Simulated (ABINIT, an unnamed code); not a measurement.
# MoP (P-6m2): phonons by linear response, part 2 of 4

Aim: the phonon dispersion of MoP (P-6m2), checked by a second program.

ABINIT 10.8.3; DFT PBE, scalar-relativistic, plane waves, PseudoDojo norm-conserving pseudopotentials.

So far. Step 3 (Relaxation): The volume changes by +1.4 % in this run and stands +1.4 % from the first cell. Step 4 (Self-consistent run for the response): The cell stands at -0.41 GPa: the relaxation ran with a smoothed and higher cutoff and on another k mesh. The relaxed cell has a = 3.243, c = 3.195 Å (conventional setting).

## Step 5: Linear response at Γ

At q = 0 one unit cell holds all displacements. The response is solved for single atoms along the cell's directions, and symmetry skips those that follow from others. The crystal is treated as a metal, which screens a static field, so no field response is asked.

Input file dfpt_gamma.abi:

```

# common to the responses
getwfk_filepath "gso_WFK"
kptopt 2
nqpt 1
qpt 0.0 0.0 0.0
asr 0
chneut 0

# displacements
rfphon 1
rfatpol 1 2
rfdir 1 1 1
tolvrs 1.0d-10
prtwf 0
prtpot 1

# basis, mesh and filling
ecut 36.0
ngkpt 10 10 8
nshiftk 1
shiftk 0.0 0.0 0.0
istwfk *1
occopt 7
tsmear 0.01
nband 16
nstep 100
diemac 1000000.0
prtebands 0
prtgsr 0

# cell and atoms
acell 6.128966874 6.128966874 6.038432624
rprim 
    1.0 0.0 0.0
    -0.5 0.8660254038 0.0
    0.0 0.0 1.0
ntypat 2
znucl 42 15
natom 2
typat 1 2
xred 
    0.0 0.0 0.0
    1/3 2/3 0.5
pp_dirpath "./pseudo"
pseudos "Mo.upf, P.upf"
```

Run with:

```sh
> OMP_NUM_THREADS=1 mpirun -n 16 abinit dfpt_gamma.abi > dfpt_gamma.log
```

Numbers of over 12 decimals in the logs are rounded to 6 here.

dfpt_gamma.abo, the main output file:

```text
[banners, grids, parts of the stress and lines that vanish by symmetry left out]
- input  file    -> dfpt_gamma.abi
- output file    -> dfpt_gamma.abo
- root for input  files -> dfpt_gammai
- root for output files -> dfpt_gammao

 Symmetries : space group P-6 m 2 (#187); Bravais hP (primitive hexag.)
================================================================================
 Values of the parameters that define the memory need of the present run (RF).
     intxc =       0      iscf =       7    lmnmax =       6     lnmax =       6
     mgfft =      36  mpssoang =       3    mqgrid =    3001     natom =       2
  nloc_mem =       1    nspden =       1   nspinor =       1    nsppol =       1
      nsym =      12    n1xccc =    2501    ntypat =       2    occopt =       7
   xclevel =       2
-    mband =          16        mffmem =           1         mkmem =          26
-   mkqmem =          26        mk1mem =          26           mpw =        2063
      nfft =       46656          nkpt =         404
- my_mband =          16
================================================================================
================================================================================

--------------------------------------------------------------------------------
------------- Echo of variables that govern the present computation ------------
--------------------------------------------------------------------------------
-
- outvars: echo of selected default values
-   iomode0 =  0 , fftalg0 =312 , wfoptalg0 =  0
-
- outvars: echo of global parameters not present in the input file
-  max_nthreads =    1
-
 -outvars: echo values of preprocessed input variables
 [... echo left out ...]
================================================================================

 chkinp: Checking input parameters for consistency.

[...]
== DATASET  1 ==================================================================
-   mpi_nproc: 16, omp_nthreads: 1 (-1 if OMP is not activated)

--- !DatasetInfo
iteration_state: {dtset: 1, }
dimensions: {natom: 2, nkpt: 404, mband: 16, nsppol: 1, nspinor: 1, nspden: 1, mpw: 2063, }
cutoff_energies: {ecut:  36.0, pawecutdg:  -1.0, }
electrons: {nelect:   1.90000000E+01, charge:   0.00000000E+00, occopt:   7.00000000E+00, tsmear:   1.00000000E-02, }
meta: {optdriver: 1, rfphon: 1, }
...

 mkfilename: getwfk from: gso_WFK

 Real(R)+Recip(G) space primitive vectors, cartesian coordinates (Bohr,Bohr^-1):
 R(1)=  6.1289669  0.0000000  0.0000000  G(1)=  0.1631596  0.0942003  0.0000000
 R(2)= -3.0644834  5.3078410  0.0000000  G(2)=  0.0000000  0.1884005  0.0000000
 R(3)=  0.0000000  0.0000000  6.0384326  G(3)=  0.0000000  0.0000000  0.1656059
 Unit cell volume ucvol=  1.9643976E+02 bohr^3
 Angles (23,13,12)=  9.00000000E+01  9.00000000E+01  1.20000000E+02 degrees
 setup1 : take into account q-point for computing boxcut.

 getcut: wavevector=  0.0000  0.0000  0.0000  ngfft=  36  36  36
         ecut(hartree)=     36.000   => boxcut(ratio)=   2.17470

--- Pseudopotential description ------------------------------------------------
- pspini: atom type   1  psp file is ./pseudo/Mo.upf

- pspini: atom type   2  psp file is ./pseudo/P.upf

   4.56304802E+02                                ecore*ucvol(ha*bohr**3)
--------------------------------------------------------------------------------

 ==>  initialize data related to q vector <==

 The list of irreducible perturbations for this q vector is:
    1)    idir= 1    ipert=   1
    2)    idir= 3    ipert=   1
    3)    idir= 1    ipert=   2
    4)    idir= 3    ipert=   2

[...]
The perturbation idir=   2  ipert=   1 is
 symmetric of a previously calculated perturbation.
 So, its SCF calculation is not needed.

 The perturbation idir=   2  ipert=   2 is
 symmetric of a previously calculated perturbation.
 So, its SCF calculation is not needed.

--------------------------------------------------------------------------------
 Perturbation wavevector (in red.coord.)   0.000000  0.000000  0.000000
 Perturbation : displacement of atom   1   along direction   1
 Found     2 symmetries that leave the perturbation invariant.

[...]
dfpt_looppert : total number of electrons, from k and k+q
  fully or partially occupied states are    1.900000E+01 and    1.900000E+01.
 Initialisation of the first-order wave-functions :
  ireadwf=   0

--- !BeginCycle
iteration_state: {dtset: 1, }
solver: {iscf: 7, nstep: 100, nline: 4, wfoptalg: 0, }
tolerances: {tolvrs: 1.00E-10, }
...

     iter   2DEtotal(Ha)        deltaE(Ha) residm    vres2
-ETOT  1   6.539054     -2.724E+03 1.132E+01 6.151E+02
 ETOT  2   5.316322     -1.223E+00 3.622E-01 2.466E+01
 ETOT  3   5.305030     -1.129E-02 2.295E-03 1.218E+00
 ETOT  4   5.304480     -5.496E-04 6.890E-04 1.618E-02
 ETOT  5   5.304472     -8.142E-06 5.972E-06 2.732E-04
[...]
At SCF step   10       vres2   =  2.13E-12 < tolvrs=  1.00E-10 =>converged.
[...]
Mean square residual over all n,k,spin=   23.964E-14; max=  18.727E-11

 Thirteen components of 2nd-order total energy (hartree) are
 1,2,3: 0th-order hamiltonian combined with 1st-order wavefunctions
     kin0=   2.26235403E+03 eigvalue=   1.16743565E+02  local=  -1.80542507E+03
 4,5,6: 1st-order hamiltonian combined with 1st and 0th-order wfs
 loc psp =  -2.67838210E+03  Hartree=   7.22385253E+02     xc=  -1.67049871E+02
 note that "loc psp" includes a xc core correction that could be resolved
 7,8,9: eventually, occupation + non-local contributions
    edocc=   2.84856875E+02     enl0=   1.31118824E+03   enl1=  -2.77172394E+03
 1-9 gives the relaxation energy (to be shifted if some occ is /=2.0)
   erelax=  -2.72505302E+03
 10,11,12 Non-relaxation  contributions : frozen-wavefunctions and Ewald
 fr.local=   1.33494175E+03 fr.nonlo=   1.38189038E+03  Ewald=   4.11449501E+01
 13,14 Frozen wf xc core corrections (1) and (2)
 frxc 1  =  -8.42131283E+01  frxc 2 =   5.65935361E+01
 Resulting in :
 2DEtotal=    0.5304472013E+01 Ha. Also 2DEtotal=    0.144342036777E+03 eV
    (2DErelax=   -2.7250530184E+03 Ha. 2DEnonrelax=    2.7303574904E+03 Ha)
    (  non-var. 2DEtotal :    5.3044721976E+00 Ha)

[...]
Perturbation wavevector (in red.coord.)   0.000000  0.000000  0.000000
 Perturbation : displacement of atom   1   along direction   3
 Found     6 symmetries that leave the perturbation invariant.

[...]
dfpt_looppert : total number of electrons, from k and k+q
  fully or partially occupied states are    1.900000E+01 and    1.900000E+01.
 Initialisation of the first-order wave-functions :
  ireadwf=   0

--- !BeginCycle
iteration_state: {dtset: 1, }
solver: {iscf: 7, nstep: 100, nline: 4, wfoptalg: 0, }
tolerances: {tolvrs: 1.00E-10, }
...

     iter   2DEtotal(Ha)        deltaE(Ha) residm    vres2
-ETOT  1   6.221249     -2.683E+03 1.248E+01 1.361E+03
[...]
At SCF step    9       vres2   =  8.56E-11 < tolvrs=  1.00E-10 =>converged.
[...]
Mean square residual over all n,k,spin=   94.602E-13; max=  10.136E-09

 Thirteen components of 2nd-order total energy (hartree) are
 1,2,3: 0th-order hamiltonian combined with 1st-order wavefunctions
     kin0=   2.17894477E+03 eigvalue=   1.18222014E+02  local=  -1.74696594E+03
 4,5,6: 1st-order hamiltonian combined with 1st and 0th-order wfs
 loc psp =  -2.68915721E+03  Hartree=   7.45738601E+02     xc=  -1.64056492E+02
 note that "loc psp" includes a xc core correction that could be resolved
 7,8,9: eventually, occupation + non-local contributions
    edocc=   2.79932117E+02     enl0=   1.27247695E+03   enl1=  -2.67942684E+03
 1-9 gives the relaxation energy (to be shifted if some occ is /=2.0)
   erelax=  -2.68429203E+03
 10,11,12 Non-relaxation  contributions : frozen-wavefunctions and Ewald
 fr.local=   1.29778286E+03 fr.nonlo=   1.33455429E+03  Ewald=   8.34009688E+01
 13,14 Frozen wf xc core corrections (1) and (2)
 frxc 1  =  -8.17845021E+01  frxc 2 =   5.52085870E+01
 Resulting in :
 2DEtotal=    0.4870176461E+01 Ha. Also 2DEtotal=    0.132524252778E+03 eV
    (2DErelax=   -2.6842920253E+03 Ha. 2DEnonrelax=    2.6891622017E+03 Ha)
    (  non-var. 2DEtotal :    4.8701775079E+00 Ha)

[...]
Perturbation wavevector (in red.coord.)   0.000000  0.000000  0.000000
 Perturbation : displacement of atom   2   along direction   1
 Found     2 symmetries that leave the perturbation invariant.

[...]
dfpt_looppert : total number of electrons, from k and k+q
  fully or partially occupied states are    1.900000E+01 and    1.900000E+01.
 Initialisation of the first-order wave-functions :
  ireadwf=   0

--- !BeginCycle
iteration_state: {dtset: 1, }
solver: {iscf: 7, nstep: 100, nline: 4, wfoptalg: 0, }
tolerances: {tolvrs: 1.00E-10, }
...

     iter   2DEtotal(Ha)        deltaE(Ha) residm    vres2
-ETOT  1   5.550237     -1.226E+02 1.353E+00 6.847E+02
[...]
At SCF step   10       vres2   =  4.34E-13 < tolvrs=  1.00E-10 =>converged.
[...]
Mean square residual over all n,k,spin=   19.347E-14; max=  13.735E-11

 Thirteen components of 2nd-order total energy (hartree) are
 1,2,3: 0th-order hamiltonian combined with 1st-order wavefunctions
     kin0=   1.07647015E+02 eigvalue=  -1.10788136E+01  local=  -5.98413709E+01
 4,5,6: 1st-order hamiltonian combined with 1st and 0th-order wfs
 loc psp =  -6.71986302E+01  Hartree=   2.26234668E+01     xc=  -9.34735159E+00
 note that "loc psp" includes a xc core correction that could be resolved
 7,8,9: eventually, occupation + non-local contributions
    edocc=   1.12327258E+01     enl0=   6.15905428E+01   enl1=  -1.78453797E+02
 1-9 gives the relaxation energy (to be shifted if some occ is /=2.0)
   erelax=  -1.22826214E+02
 10,11,12 Non-relaxation  contributions : frozen-wavefunctions and Ewald
 fr.local=  -5.95752195E+00 fr.nonlo=   9.69607526E+01  Ewald=   4.11449501E+01
 13,14 Frozen wf xc core corrections (1) and (2)
 frxc 1  =  -1.46576913E+01  frxc 2 =   1.06452674E+01
 Resulting in :
 2DEtotal=    0.5309543094E+01 Ha. Also 2DEtotal=    0.144480027907E+03 eV
    (2DErelax=   -1.2282621382E+02 Ha. 2DEnonrelax=    1.2813575691E+02 Ha)
    (  non-var. 2DEtotal :    5.3095430902E+00 Ha)

[...]
Perturbation wavevector (in red.coord.)   0.000000  0.000000  0.000000
 Perturbation : displacement of atom   2   along direction   3
 Found     6 symmetries that leave the perturbation invariant.

--------------------------------------------------------------------------------

--------------------------------------------------------------------------------

 dfpt_looppert : total number of electrons, from k and k+q
  fully or partially occupied states are    1.900000E+01 and    1.900000E+01.
 Initialisation of the first-order wave-functions :
  ireadwf=   0

--- !BeginCycle
iteration_state: {dtset: 1, }
solver: {iscf: 7, nstep: 100, nline: 4, wfoptalg: 0, }
tolerances: {tolvrs: 1.00E-10, }
...

     iter   2DEtotal(Ha)        deltaE(Ha) residm    vres2
-ETOT  1   5.828959     -1.278E+02 1.401E+00 3.710E+03
[...]
ETOT  8   4.873788     -1.238E-08 4.235E-08 2.410E-09
 ETOT  9   4.873788     -2.473E-12 4.232E-09 3.403E-11

 At SCF step    9       vres2   =  3.40E-11 < tolvrs=  1.00E-10 =>converged.
[...]
Mean square residual over all n,k,spin=   41.835E-13; max=  42.324E-10

 Thirteen components of 2nd-order total energy (hartree) are
 1,2,3: 0th-order hamiltonian combined with 1st-order wavefunctions
     kin0=   1.06938414E+02 eigvalue=  -1.08689518E+01  local=  -6.04719034E+01
 4,5,6: 1st-order hamiltonian combined with 1st and 0th-order wfs
 loc psp =  -7.65552937E+01  Hartree=   2.92676311E+01     xc=  -9.77129871E+00
 note that "loc psp" includes a xc core correction that could be resolved
 7,8,9: eventually, occupation + non-local contributions
    edocc=   1.26325728E+01     enl0=   6.10476239E+01   enl1=  -1.80992882E+02
 1-9 gives the relaxation energy (to be shifted if some occ is /=2.0)
   erelax=  -1.28774088E+02
 10,11,12 Non-relaxation  contributions : frozen-wavefunctions and Ewald
 fr.local=  -4.55038380E+01 fr.nonlo=   9.98135725E+01  Ewald=   8.34009688E+01
 13,14 Frozen wf xc core corrections (1) and (2)
 frxc 1  =  -1.41391567E+01  frxc 2 =   1.00763291E+01
 Resulting in :
 2DEtotal=    0.4873787988E+01 Ha. Also 2DEtotal=    0.132622527411E+03 eV
    (2DErelax=   -1.2877408774E+02 Ha. 2DEnonrelax=    1.3364787572E+02 Ha)
    (  non-var. 2DEtotal :    4.8737881238E+00 Ha)

[...]
---- first-order wavefunction calculations are completed ----

 ==> Compute Derivative Database <==

 [... matrices left out ...]
  Phonon wavevector (reduced coordinates) :  0.00000  0.00000  0.00000
 Phonon energies in Hartree :
  -1.933615E-05 -1.933615E-05 -1.730103E-05  1.769571E-03  1.819683E-03
   1.819683E-03
 Phonon frequencies in cm-1    :
- -4.243793E+00 -4.243793E+00 -3.797138E+00  3.883760E+02  3.993742E+02
-  3.993742E+02

== END DATASET(S) ==============================================================
================================================================================

 -outvars: echo values of variables after computation
            acell      6.1289668740E+00  6.1289668740E+00  6.0384326240E+00 Bohr
           etotal      4.8737879876E+00
            fcart      0.0000000000E+00  0.0000000000E+00  0.0000000000E+00
           strten      0.0000000000E+00  0.0000000000E+00  0.0000000000E+00
================================================================================
```

Numbers from this step:

```
largest acoustic frequency at the zone centre before the sum rule : -4.24 cm⁻¹
highest optical zone-centre mode (no LO-TO term)                  : 399.4 cm⁻¹
lowest optical zone-centre mode                                   : 388.4 cm⁻¹
```

The acoustic modes at Γ come out as far as 4.2 cm⁻¹ from zero, where they should vanish, a small numerical error.

## Step 6: Linear response on the mesh

Linear response treats each wavevector of the 2×2×2 mesh in the unit cell; the first-order potentials are kept for the electron-phonon matrix elements.

Input file dfpt_q.abi:

```
ndtset 3

# wavevectors
qpt1 0.5 0.0 0.0
qpt2 0.0 0.0 0.5
qpt3 0.5 0.0 0.5

# displacements
getwfk_filepath "gso_WFK"
getwfq_filepath "gso_WFK"
kptopt 3
nqpt 1
rfphon 1
rfatpol 1 2
rfdir 1 1 1
tolvrs 1.0d-10
prtwf 0
prtpot 1

# basis, mesh and filling
ecut 36.0
ngkpt 10 10 8
nshiftk 1
shiftk 0.0 0.0 0.0
istwfk *1
occopt 7
tsmear 0.01
nband 16
nstep 100
diemac 1000000.0
prtebands 0
prtgsr 0

# cell and atoms
acell 6.128966874 6.128966874 6.038432624
rprim 
    1.0 0.0 0.0
    -0.5 0.8660254038 0.0
    0.0 0.0 1.0
ntypat 2
znucl 42 15
natom 2
typat 1 2
xred 
    0.0 0.0 0.0
    1/3 2/3 0.5
pp_dirpath "./pseudo"
pseudos "Mo.upf, P.upf"
```

Run with:

```sh
> OMP_NUM_THREADS=1 mpirun -n 16 abinit dfpt_q.abi > dfpt_q.log
```

dfpt_q.abo, the main output file:

```text
[banners, grids, parts of the stress and lines that vanish by symmetry left out]
- input  file    -> dfpt_q.abi
- output file    -> dfpt_q.abo
- root for input  files -> dfpt_qi
[...]
DATASET    1 : space group P-6 m 2 (#187); Bravais hP (primitive hexag.)
[...]
nfft =       46656          nkpt =         800
[...]
DATASET    2 : space group P-6 m 2 (#187); Bravais hP (primitive hexag.)
[...]
nfft =       46656          nkpt =         800
[...]
DATASET    3 : space group P-6 m 2 (#187); Bravais hP (primitive hexag.)
[...]
nfft =       46656          nkpt =         800
[...]
== DATASET  1 ==================================================================
[...]
cutoff_energies: {ecut:  36.0, pawecutdg:  -1.0, }
[...]
Perturbation : displacement of atom   1   along direction   1
[...]
-ETOT  1   10.550959506596     -3.075E+03 1.045E+01 2.523E+04
 ETOT  2   7.239467     -3.311E+00 1.794E-01 3.091E+03
 ETOT  3   6.891892     -3.476E-01 5.185E-03 1.879E+02
 ETOT  4   6.954185      6.229E-02 6.979E-04 5.721E+02
 ETOT  5   6.864227     -8.996E-02 1.398E-04 3.640E-01
[...]
At SCF step   13       vres2   =  4.03E-11 < tolvrs=  1.00E-10 =>converged.
[...]
Perturbation : displacement of atom   1   along direction   2
[...]
-ETOT  1   7.581020     -2.773E+03 1.128E+01 7.572E+02
[...]
At SCF step   12       vres2   =  7.03E-12 < tolvrs=  1.00E-10 =>converged.
[...]
Perturbation : displacement of atom   1   along direction   3
[...]
-ETOT  1   6.819215     -2.648E+03 1.248E+01 3.783E+02
[...]
At SCF step   10       vres2   =  4.99E-11 < tolvrs=  1.00E-10 =>converged.
[...]
Perturbation : displacement of atom   2   along direction   1
[...]
-ETOT  1   10.640357915596     -1.627E+02 1.396E+00 2.123E+04
[...]
At SCF step   12       vres2   =  2.55E-11 < tolvrs=  1.00E-10 =>converged.
[...]
Perturbation : displacement of atom   2   along direction   2
[...]
-ETOT  1   5.229606     -1.293E+02 1.392E+00 1.873E+03
[...]
Perturbation : displacement of atom   2   along direction   3
[...]
-ETOT  1   5.437287     -1.238E+02 1.491E+00 1.912E+03
[...]
Phonon wavevector (reduced coordinates) :  0.50000  0.00000  0.00000
 Phonon energies in Hartree :
[...]
Phonon frequencies in cm-1    :
-  1.231532E+02  1.960910E+02  2.260001E+02  3.419611E+02  3.726386E+02
-  4.306936E+02
[...]
== DATASET  2 ==================================================================
[...]
cutoff_energies: {ecut:  36.0, pawecutdg:  -1.0, }
[...]
Perturbation : displacement of atom   1   along direction   1
[...]
-ETOT  1   6.308862     -2.708E+03 1.136E+01 4.872E+02
[...]
Perturbation : displacement of atom   1   along direction   3
[...]
-ETOT  1   18.473690215256     -3.159E+03 1.221E+01 9.282E+04
[...]
Perturbation : displacement of atom   2   along direction   1
[...]
-ETOT  1   4.224564     -1.219E+02 1.382E+00 9.833E+02
[...]
Perturbation : displacement of atom   2   along direction   3
[...]
-ETOT  1   17.420017245565     -1.785E+02 2.684E+00 9.440E+04
[...]
Phonon wavevector (reduced coordinates) :  0.00000  0.00000  0.50000
 Phonon energies in Hartree :
[...]
Phonon frequencies in cm-1    :
-  1.940624E+02  1.940624E+02  2.725722E+02  2.949607E+02  2.949607E+02
-  4.344132E+02
[...]
== DATASET  3 ==================================================================
[...]
cutoff_energies: {ecut:  36.0, pawecutdg:  -1.0, }
[...]
Perturbation : displacement of atom   1   along direction   1
[...]
-ETOT  1   8.760803     -2.927E+03 1.078E+01 5.910E+03
[...]
Perturbation : displacement of atom   1   along direction   2
[...]
-ETOT  1   7.210293     -2.748E+03 1.131E+01 3.653E+02
[...]
Perturbation : displacement of atom   1   along direction   3
[...]
-ETOT  1   13.053746485803     -2.852E+03 1.232E+01 1.026E+04
[...]
Perturbation : displacement of atom   2   along direction   1
[...]
-ETOT  1   6.184220     -1.481E+02 1.901E+00 4.068E+03
[...]
Perturbation : displacement of atom   2   along direction   2
[...]
-ETOT  1   5.435756     -1.259E+02 2.542E+00 1.007E+03
[...]
At SCF step   11       vres2   =  7.64E-12 < tolvrs=  1.00E-10 =>converged.
[...]
Perturbation : displacement of atom   2   along direction   3
[...]
-ETOT  1   8.114631     -1.479E+02 1.454E+00 1.187E+04
[...]
ETOT 10   6.085492     -1.635E-09 2.985E-09 2.358E-09
 ETOT 11   6.085492     -1.904E-12 7.949E-10 1.749E-11
 At SCF step   11       vres2   =  1.75E-11 < tolvrs=  1.00E-10 =>converged.
[...]
Phonon wavevector (reduced coordinates) :  0.50000  0.00000  0.50000
 Phonon energies in Hartree :
[...]
Phonon frequencies in cm-1    :
-  1.745074E+02  2.114418E+02  2.366684E+02  3.399016E+02  3.855920E+02
-  4.031173E+02
[...]
strten2     0.0000000000E+00  0.0000000000E+00  0.0000000000E+00
           strten3     0.0000000000E+00  0.0000000000E+00  0.0000000000E+00
================================================================================
```

Numbers from this step:

* lowest mode on the q mesh (acoustic ones at the zone centre apart): 123.2 cm⁻¹

Frequencies (cm⁻¹) before the sum rule at the irreducible wavevectors but Γ, which is solved apart; negative means imaginary. Frequencies by wavevector:

```tsv
q (fractions)	star	mode 1	mode 2	mode 3	mode 4	mode 5	mode 6
0.5 0 0	3	123.2	196.1	226	342	372.6	430.7
0 0 0.5	1	194.1	194.1	272.6	295	295	434.4
0.5 0 0.5	3	174.5	211.4	236.7	339.9	385.6	403.1
```

[end of part 2 of 4]

[Host names and launcher messages were left out of these logs when they were recorded.]

[Logs are printed without paths, hosts, clocks, repeated set-up lines and the standing remarks that a program may print on its own settings, such as how far it seeks lower states.]

[Hosts, paths, dates, database ids (printed as entryN), source tags and the programs' standing remarks are cut or masked in the printed files.]
